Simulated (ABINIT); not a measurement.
# A GW chain in ABINIT: MgF2 (Sellaite), part 2 of 3

Aim: the G0W0 gap of MgF2 (Sellaite) on PBE, step by step.

ABINIT 10.8.3; PBE and many-body steps on it, plane waves. Known limits of the many-body steps: not at the basis limit; coarse k mesh.

So far. Step 2 (Ground state): The gap is direct, at Γ.

**3. Bands along the symmetry lines**

Level of this step: DFT, PBE, plane waves, norm-conserving pseudopotentials (ABINIT).

The cheap functional maps the bands first; the places of the edges decide which points the dearer methods must see.

The input, run.abi:

```
acell 3*1.0 Angstrom
rprim 
  4.625000000000 0.000000000000 0.000000000000
  0.000000000000 4.625000000000 0.000000000000
  0.000000000000 0.000000000000 3.052000000000
ntypat 2
znucl 12 9
natom 6
typat 1 1 2 2 2 2
xred 
  0.000000000000 0.000000000000 0.000000000000
  0.500000000000 0.500000000000 0.500000000000
  0.303000000000 0.303000000000 0.000000000000
  0.197000000000 0.803000000000 0.500000000000
  0.697000000000 0.697000000000 0.000000000000
  0.803000000000 0.197000000000 0.500000000000
pp_dirpath "pseudos"
pseudos "Mg.upf, F.upf"
ecut 38
iscf -2
irdden 1
kptopt 0
nkpt 75
kpt 
  0.00000000 0.00000000 0.00000000
  0.00000000 0.06250000 0.00000000
  0.00000000 0.12500000 0.00000000
  0.00000000 0.18750000 0.00000000
  0.00000000 0.25000000 0.00000000
  0.00000000 0.31250000 0.00000000
  0.00000000 0.37500000 0.00000000
  0.00000000 0.43750000 0.00000000
  0.00000000 0.50000000 0.00000000
  0.06250000 0.50000000 0.00000000
  0.12500000 0.50000000 0.00000000
  0.18750000 0.50000000 0.00000000
  0.25000000 0.50000000 0.00000000
  0.31250000 0.50000000 0.00000000
  0.37500000 0.50000000 0.00000000
  0.43750000 0.50000000 0.00000000
  0.50000000 0.50000000 0.00000000
  0.43750000 0.43750000 0.00000000
  0.37500000 0.37500000 0.00000000
  0.31250000 0.31250000 0.00000000
  0.25000000 0.25000000 0.00000000
  0.18750000 0.18750000 0.00000000
  0.12500000 0.12500000 0.00000000
  0.06250000 0.06250000 0.00000000
  0.00000000 0.00000000 0.00000000
  0.00000000 0.00000000 0.06250000
  0.00000000 0.00000000 0.12500000
  0.00000000 0.00000000 0.18750000
  0.00000000 0.00000000 0.25000000
  0.00000000 0.00000000 0.31250000
  0.00000000 0.00000000 0.37500000
  0.00000000 0.00000000 0.43750000
  0.00000000 0.00000000 0.50000000
  0.00000000 0.06250000 0.50000000
  0.00000000 0.12500000 0.50000000
  0.00000000 0.18750000 0.50000000
  0.00000000 0.25000000 0.50000000
  0.00000000 0.31250000 0.50000000
  0.00000000 0.37500000 0.50000000
  0.00000000 0.43750000 0.50000000
  0.00000000 0.50000000 0.50000000
  0.06250000 0.50000000 0.50000000
  0.12500000 0.50000000 0.50000000
  0.18750000 0.50000000 0.50000000
  0.25000000 0.50000000 0.50000000
  0.31250000 0.50000000 0.50000000
  0.37500000 0.50000000 0.50000000
  0.43750000 0.50000000 0.50000000
  0.50000000 0.50000000 0.50000000
  0.43750000 0.43750000 0.50000000
  0.37500000 0.37500000 0.50000000
  0.31250000 0.31250000 0.50000000
  0.25000000 0.25000000 0.50000000
  0.18750000 0.18750000 0.50000000
  0.12500000 0.12500000 0.50000000
  0.06250000 0.06250000 0.50000000
  0.00000000 0.00000000 0.50000000
  0.00000000 0.50000000 0.00000000
  0.00000000 0.50000000 0.06250000
  0.00000000 0.50000000 0.12500000
  0.00000000 0.50000000 0.18750000
  0.00000000 0.50000000 0.25000000
  0.00000000 0.50000000 0.31250000
  0.00000000 0.50000000 0.37500000
  0.00000000 0.50000000 0.43750000
  0.00000000 0.50000000 0.50000000
  0.50000000 0.50000000 0.00000000
  0.50000000 0.50000000 0.06250000
  0.50000000 0.50000000 0.12500000
  0.50000000 0.50000000 0.18750000
  0.50000000 0.50000000 0.25000000
  0.50000000 0.50000000 0.31250000
  0.50000000 0.50000000 0.37500000
  0.50000000 0.50000000 0.43750000
  0.50000000 0.50000000 0.50000000
istwfk *1
nband 31
nbdbuf 2
tolwfr 1e-08
nstep 40
prtwf 0
prtvol 0
indata_prefix "in"
outdata_prefix "out"
tmpdata_prefix "tmp"
```

Run with:

```
OMP_NUM_THREADS=1 mpirun -n 4 abinit run.abi > log
```

Numbers of over 12 decimals in the logs are rounded to 6 here.

What it wrote:

```text
.Version 10.8.3 of ABINIT. v10.8.2 released Aug 2026.

 Symmetries : space group P4_2/m n m (#136); Bravais tP (primitive tetrag.)
[... echo of the input left out ...]
== DATASET  1 ==================================================================
-   mpi_nproc: 4, omp_nthreads: 1 (-1 if OMP is not activated)

--- !DatasetInfo
iteration_state: {dtset: 1, }
dimensions: {natom: 6, nkpt: 75, mband: 31, nsppol: 1, nspinor: 1, nspden: 1, mpw: 4968, }
cutoff_energies: {ecut:  38.0, pawecutdg:  -1.0, }
electrons: {nelect:   4.80000000E+01, charge:   0.00000000E+00, occopt:   1.00000000E+00, tsmear:   1.00000000E-02, }

 Real(R)+Recip(G) space primitive vectors, cartesian coordinates (Bohr,Bohr^-1):
 R(1)=  8.7399833  0.0000000  0.0000000  G(1)=  0.1144167  0.0000000  0.0000000
 R(2)=  0.0000000  8.7399833  0.0000000  G(2)=  0.0000000  0.1144167  0.0000000
 R(3)=  0.0000000  0.0000000  5.7674441  G(3)=  0.0000000  0.0000000  0.1733870
 Unit cell volume ucvol=  4.4055954E+02 bohr^3
 Angles (23,13,12)=  9.00000000E+01  9.00000000E+01  9.00000000E+01 degrees

 getcut: wavevector=  0.0000  0.0000  0.0000  ngfft=  50  50  36
         ecut(hartree)=     38.000   => boxcut(ratio)=   2.06159

--- Pseudopotential description ------------------------------------------------
- Mg Generated using ONCVPSP code by D. R. Hamann
- 12.00000  10.00000  171031                  znucl, zion, pspdat
12 -101130 1 -1 1510                          pspcod,pspxc,lmax,lloc,mmax
     nproj     2     2     0
  pspatm : epsatm=    9.22893308
         --- l  ekb(1:nproj) -->
             0    2.250005   -0.808630
             1   -6.469357   -2.503313
 pspatm: atomic psp has been read  and splines computed

- F Generated using ONCVPSP code by D. R. Hamann
-  9.00000   7.00000  171031                  znucl, zion, pspdat
12 -101130 2 -1 832                           pspcod,pspxc,lmax,lloc,mmax
     nproj     2     2     1
  pspatm : epsatm=    4.87625608
         --- l  ekb(1:nproj) -->
             0    6.519403    1.070094
[...]
2   -2.441503
 pspatm: atomic psp has been read  and splines computed

--------------------------------------------------------------------------------

================================================================================
 prteigrs : about to open file out_EIG
 Non-SCF case, kpt    1 (  0.00000  0.00000  0.00000), residuals and eigenvalues=
  7.90E-09  3.22E-09  2.21E-09  5.28E-09  1.87E-09  3.58E-09  8.69E-09  7.06E-10
  3.42E-09  1.44E-09  5.64E-09  3.27E-09  2.13E-09  4.60E-09  3.68E-09  6.32E-09
  4.52E-09  3.06E-09  1.50E-09  4.99E-09  1.77E-09  1.99E-09  3.33E-09  2.00E-09
  1.68E-09  4.85E-09  8.32E-09  4.51E-09  4.80E-09  1.89E-06  2.80E-09
 -2.6028E+00 -2.6028E+00 -1.3826E+00 -1.3826E+00 -1.3815E+00 -1.3815E+00
 -1.3814E+00 -1.3813E+00 -7.5687E-01 -7.2649E-01 -7.2649E-01 -7.2411E-01
[...]
-4.9024E-02 -4.9024E-02 -1.9680E-02 -1.9680E-02 -1.5197E-02 -1.5197E-02
  4.9354E-01  4.9354E-01  4.9420E-01  4.9420E-01  5.4090E-01  5.4143E-01
  5.5699E-01

--- !ResultsGS
iteration_state: {dtset: 1, }
comment   : Summary of ground state results
lattice_vectors:
- [  8.7399833,   0.0000000,   0.0000000, ]
- [  0.0000000,   8.7399833,   0.0000000, ]
- [  0.0000000,   0.0000000,   5.7674441, ]
lattice_lengths: [   8.73998,    8.73998,    5.76744, ]
lattice_angles: [ 90.000,  90.000,  90.000, ] # degrees, (23, 13, 12)
lattice_volume:   4.4055954E+02
convergence: {deltae:  0.000E+00, res2:  0.000E+00, residm:  9.997E-09, diffor:  0.000E+00, }
etotal    :  -2.17847797E+02
entropy   :   0.00000000E+00
fermie    :   2.49386954E-03
cartesian_stress_tensor: null
pressure_GPa: null
xred      :
- [  0.0000E+00,   0.0000E+00,   0.0000E+00, Mg]
- [  5.0000E-01,   5.0000E-01,   5.0000E-01, Mg]
- [  3.0300E-01,   3.0300E-01,   0.0000E+00,  F]
- [  1.9700E-01,   8.0300E-01,   5.0000E-01,  F]
- [  6.9700E-01,   6.9700E-01,   0.0000E+00,  F]
- [  8.0300E-01,   1.9700E-01,   5.0000E-01,  F]
cartesian_forces: null
force_length_stats: {min: null, max: null, mean: null, }

 Integrated electronic density in atomic spheres:
 ------------------------------------------------
 Atom  Sphere_radius  Integrated_density
[...]
================================================================================

 ----iterations are completed or convergence reached----

 Mean square residual over all n,k,spin=   45.050E-10; max=  99.966E-10
 reduced coordinates (array xred) for    6 atoms
[...]
0.697000000000      0.697000000000      0.000000000000
       0.803000000000      0.197000000000      0.500000000000

 cartesian coordinates (angstrom) at end:
    1      0.000000     0.000000     0.000000
    2      2.312500     2.312500     1.526000
    3      1.401375     1.401375     0.000000
    4      0.911125     3.713875     1.526000
    5      3.223625     3.223625     0.000000
    6      3.713875     0.911125     1.526000
 length scales=  1.889726125908  1.889726125908  1.889726125908 bohr
              =  1.000000000000  1.000000000000  1.000000000000 angstroms
 prteigrs : about to open file out_EIG
 Eigenvalues (hartree) for nkpt=  75  k points:
 kpt#   1, nband= 31, wtk=  1.00000, kpt=  0.0000  0.0000  0.0000 (reduced coord)
[...]
kpt#   2, nband= 31, wtk=  1.00000, kpt=  0.0000  0.0625  0.0000 (reduced coord)
[...]
kpt#   3, nband= 31, wtk=  1.00000, kpt=  0.0000  0.1250  0.0000 (reduced coord)
[...]
kpt#  74, nband= 31, wtk=  1.00000, kpt=  0.5000  0.5000  0.4375 (reduced coord)
[...]
0.48828    0.48828    0.48938    0.48938    0.54825    0.54889    0.56146
 kpt#  75, nband= 31, wtk=  1.00000, kpt=  0.5000  0.5000  0.5000 (reduced coord)
[...]
-0.73211   -0.73211   -0.72582   -0.72582   -0.13499   -0.13499   -0.10798   -0.10798
  -0.05138   -0.05138   -0.04902   -0.04902   -0.01968   -0.01968   -0.01520   -0.01520
   0.49354    0.49354    0.49420    0.49420    0.54090    0.54143    0.55699

== END DATASET(S) ==============================================================
================================================================================

 -outvars: echo values of variables after computation  --------
            nband          31
             nkpt          75
          spgroup         136
 [... the other variables as echoed above ...]

 Calculation completed.
```

Wall time 88 s (4 MPI ranks of Intel Xeon Platinum 8259CL at 2.50GHz (Skylake/Cascade Lake), shared host); peak memory 0.47 GiB.

Numbers from this step:

* gap: 7.152 eV
* k of the valence top: 0, 0, 0
* k of the conduction bottom: 0, 0, 0
* least direct gap: 7.152 eV

The gap is 7.152 eV, as in the run before at this level.

The electronic bands at the labelled points (eV, zero at the top of the highest filled band):

```
    point  band 21  band 22  band 23  band 24  band 25  band 26  band 27  band 28
        Γ    -0.74    -0.33    -0.33     0.00     7.15    12.31    12.31    13.82
  halfway    -0.82    -0.81    -0.37    -0.14     7.89    11.31    12.70    13.96
        X    -0.98    -0.98    -0.38    -0.38     9.55     9.55    13.56    13.56
  halfway    -1.07    -1.07    -0.51    -0.51    10.04    10.04    12.75    12.75
        M    -0.95    -0.95    -0.77    -0.77    11.25    11.25    11.34    11.34
  halfway    -1.06    -0.89    -0.49    -0.27     8.53    11.69    11.76    13.78
        Γ    -0.74    -0.33    -0.33     0.00     7.15    12.31    12.31    13.82
  halfway    -1.61    -0.52    -0.52    -0.30     8.78    13.54    13.54    14.10
        Z    -1.14    -1.14    -0.85    -0.85    11.88    11.88    15.02    15.02
  halfway    -0.94    -0.94    -0.76    -0.76    12.17    12.17    14.51    14.51
        R    -0.73    -0.73    -0.66    -0.66    12.79    12.79    13.49    13.49
  halfway    -0.71    -0.71    -0.57    -0.57    12.95    12.95    13.52    13.52
        A    -0.60    -0.60    -0.48    -0.48    13.36    13.36    13.38    13.38
  halfway    -0.87    -0.76    -0.70    -0.69    12.36    12.45    14.29    14.54
        Z    -1.14    -1.14    -0.85    -0.85    11.88    11.88    15.02    15.02
jump to X    -0.98    -0.98    -0.38    -0.38     9.55     9.55    13.56    13.56
  halfway    -0.92    -0.92    -0.47    -0.47    10.71    10.71    14.62    14.62
        R    -0.73    -0.73    -0.66    -0.66    12.79    12.79    13.49    13.49
jump to M    -0.95    -0.95    -0.77    -0.77    11.25    11.25    11.34    11.34
  halfway    -0.69    -0.69    -0.63    -0.63    12.15    12.15    12.21    12.21
        A    -0.60    -0.60    -0.48    -0.48    13.36    13.36    13.38    13.38
```

**4. Empty states on the mesh, 4×4×4 mesh, 74 bands**

The sums over transitions need many empty states on a uniform mesh; this step solves for them.

The input, run.abi:

```
acell 3*1.0 Angstrom
rprim 
  4.625000000000 0.000000000000 0.000000000000
  0.000000000000 4.625000000000 0.000000000000
  0.000000000000 0.000000000000 3.052000000000
ntypat 2
znucl 12 9
natom 6
typat 1 1 2 2 2 2
xred 
  0.000000000000 0.000000000000 0.000000000000
  0.500000000000 0.500000000000 0.500000000000
  0.303000000000 0.303000000000 0.000000000000
  0.197000000000 0.803000000000 0.500000000000
  0.697000000000 0.697000000000 0.000000000000
  0.803000000000 0.197000000000 0.500000000000
pp_dirpath "pseudos"
pseudos "Mg.upf, F.upf"
ecut 38
ngkpt 4 4 4
nshiftk 1
shiftk 0 0 0
kptopt 1
chksymbreak 0
iscf -2
irdden 1
istwfk *1
nband 74
nbdbuf 6
tolwfr 1e-09
nstep 60
prtvol 0
indata_prefix "in"
outdata_prefix "out"
tmpdata_prefix "tmp"
```

What it wrote:

```text
.Version 10.8.3 of ABINIT. v10.8.2 released Aug 2026.

 Symmetries : space group P4_2/m n m (#136); Bravais tP (primitive tetrag.)
[... echo of the input left out ...]
== DATASET  1 ==================================================================
-   mpi_nproc: 4, omp_nthreads: 1 (-1 if OMP is not activated)

--- !DatasetInfo
iteration_state: {dtset: 1, }
dimensions: {natom: 6, nkpt: 18, mband: 74, nsppol: 1, nspinor: 1, nspden: 1, mpw: 4960, }
cutoff_energies: {ecut:  38.0, pawecutdg:  -1.0, }
electrons: {nelect:   4.80000000E+01, charge:   0.00000000E+00, occopt:   1.00000000E+00, tsmear:   1.00000000E-02, }

 Real(R)+Recip(G) space primitive vectors, cartesian coordinates (Bohr,Bohr^-1):
 R(1)=  8.7399833  0.0000000  0.0000000  G(1)=  0.1144167  0.0000000  0.0000000
 R(2)=  0.0000000  8.7399833  0.0000000  G(2)=  0.0000000  0.1144167  0.0000000
 R(3)=  0.0000000  0.0000000  5.7674441  G(3)=  0.0000000  0.0000000  0.1733870
 Unit cell volume ucvol=  4.4055954E+02 bohr^3
 Angles (23,13,12)=  9.00000000E+01  9.00000000E+01  9.00000000E+01 degrees

 getcut: wavevector=  0.0000  0.0000  0.0000  ngfft=  50  50  36
         ecut(hartree)=     38.000   => boxcut(ratio)=   2.06159

--- Pseudopotential description ------------------------------------------------
- Mg Generated using ONCVPSP code by D. R. Hamann
- 12.00000  10.00000  171031                  znucl, zion, pspdat
12 -101130 1 -1 1510                          pspcod,pspxc,lmax,lloc,mmax
     nproj     2     2     0
  pspatm : epsatm=    9.22893308
         --- l  ekb(1:nproj) -->
             0    2.250005   -0.808630
             1   -6.469357   -2.503313
 pspatm: atomic psp has been read  and splines computed

- F Generated using ONCVPSP code by D. R. Hamann
-  9.00000   7.00000  171031                  znucl, zion, pspdat
12 -101130 2 -1 832                           pspcod,pspxc,lmax,lloc,mmax
     nproj     2     2     1
  pspatm : epsatm=    4.87625608
         --- l  ekb(1:nproj) -->
             0    6.519403    1.070094
[...]
2   -2.441503
 pspatm: atomic psp has been read  and splines computed

--------------------------------------------------------------------------------

================================================================================
 prteigrs : about to open file out_EIG
 Non-SCF case, kpt    1 (  0.00000  0.00000  0.00000), residuals and eigenvalues=
  4.38E-10  4.28E-10  9.90E-11  7.86E-10  8.93E-11  8.38E-10  7.92E-11  6.63E-11
  2.10E-10  3.93E-10  7.17E-10  4.06E-10  1.64E-10  1.18E-10  9.25E-11  1.55E-10
  7.19E-11  6.58E-10  5.02E-11  9.03E-11  8.16E-11  1.13E-10  1.11E-10  1.09E-10
[...]
9.88E-05  5.09E-05
 -2.6028E+00 -2.6028E+00 -1.3826E+00 -1.3826E+00 -1.3815E+00 -1.3815E+00
 -1.3814E+00 -1.3813E+00 -7.5687E-01 -7.2649E-01 -7.2649E-01 -7.2411E-01
 -1.4666E-01 -8.8517E-02 -7.4028E-02 -7.4028E-02 -6.7254E-02 -6.6182E-02
[...]
1.4388E+00  1.4810E+00  1.4917E+00  1.5040E+00  1.5124E+00  1.5124E+00
  1.5391E+00  1.5957E+00  1.5957E+00  1.6860E+00  1.7193E+00  1.7647E+00
  1.7651E+00  1.7851E+00
 prteigrs : prtvol=0 or 1, do not print more k-points.

--- !ResultsGS
iteration_state: {dtset: 1, }
comment   : Summary of ground state results
lattice_vectors:
- [  8.7399833,   0.0000000,   0.0000000, ]
- [  0.0000000,   8.7399833,   0.0000000, ]
- [  0.0000000,   0.0000000,   5.7674441, ]
lattice_lengths: [   8.73998,    8.73998,    5.76744, ]
lattice_angles: [ 90.000,  90.000,  90.000, ] # degrees, (23, 13, 12)
lattice_volume:   4.4055954E+02
convergence: {deltae:  0.000E+00, res2:  0.000E+00, residm:  9.955E-10, diffor:  0.000E+00, }
etotal    :  -2.17847797E+02
entropy   :   0.00000000E+00
fermie    :   2.49386954E-03
cartesian_stress_tensor: null
pressure_GPa: null
xred      :
- [  0.0000E+00,   0.0000E+00,   0.0000E+00, Mg]
- [  5.0000E-01,   5.0000E-01,   5.0000E-01, Mg]
- [  3.0300E-01,   3.0300E-01,   0.0000E+00,  F]
- [  1.9700E-01,   8.0300E-01,   5.0000E-01,  F]
- [  6.9700E-01,   6.9700E-01,   0.0000E+00,  F]
- [  8.0300E-01,   1.9700E-01,   5.0000E-01,  F]
cartesian_forces: null
force_length_stats: {min: null, max: null, mean: null, }

 Integrated electronic density in atomic spheres:
 ------------------------------------------------
 Atom  Sphere_radius  Integrated_density
[...]
================================================================================

 ----iterations are completed or convergence reached----

 Mean square residual over all n,k,spin=   38.603E-11; max=  99.553E-11
 reduced coordinates (array xred) for    6 atoms
[...]
0.697000000000      0.697000000000      0.000000000000
       0.803000000000      0.197000000000      0.500000000000

 cartesian coordinates (angstrom) at end:
    1      0.000000     0.000000     0.000000
    2      2.312500     2.312500     1.526000
    3      1.401375     1.401375     0.000000
    4      0.911125     3.713875     1.526000
    5      3.223625     3.223625     0.000000
    6      3.713875     0.911125     1.526000
 length scales=  1.889726125908  1.889726125908  1.889726125908 bohr
              =  1.000000000000  1.000000000000  1.000000000000 angstroms
 prteigrs : about to open file out_EIG
 Eigenvalues (hartree) for nkpt=  18  k points:
 kpt#   1, nband= 74, wtk=  0.01563, kpt=  0.0000  0.0000  0.0000 (reduced coord)
[...]
1.39222    1.41490    1.41490    1.43053    1.43881    1.48100    1.49167    1.50396
   1.51238    1.51238    1.53911    1.59574    1.59574    1.68597    1.71933    1.76466
   1.76506    1.78507
 prteigrs : prtvol=0 or 1, do not print more k-points.

== END DATASET(S) ==============================================================
================================================================================

 -outvars: echo values of variables after computation  --------
            nband          74
             nkpt          18
          spgroup         136
 [... the other variables as echoed above ...]

 Calculation completed.
```

Run time: 58 s. Hardware: 4 MPI ranks; peak memory 0.41 GiB.

This step gave:

| Item | Value |
| --- | --- |
| gap | 7.152 eV |
| k of the valence top | 0, 0, 0 |
| k of the conduction bottom | 0, 0, 0 |
| least direct gap | 7.152 eV |
| k points computed | 18 |
| lowest point of the top converged band, above the valence top | 42.80 eV |

On this mesh the gap is 7.152 eV.

(Part 2 of 3 ends here.)

[Paths, hosts, dates, memory and timing lines, banners, echoed tables and standing remarks are left out of the program output.]

[Logs are printed without paths, hosts, clocks, repeated set-up lines and the standing remarks that a program may print on its own settings, such as how far it seeks lower states.]

[Runs of the session that timed out or met a known fault of the program may be left out.]

[Hosts, paths, dates, database ids (printed as entryN), source tags and the programs' standing remarks are cut or masked in the printed files.]

[G0W0 gaps are taken among the corrected bands and points alone; a level outside them can change the order at an edge.]

[Where the unnamed code stands beside ABINIT at settings called matched, ABINIT's density can come from a denser mesh and the files from another edition; pairs whose starting gaps differed by over 0.03 eV were left out, so agreement reads better than it is.]
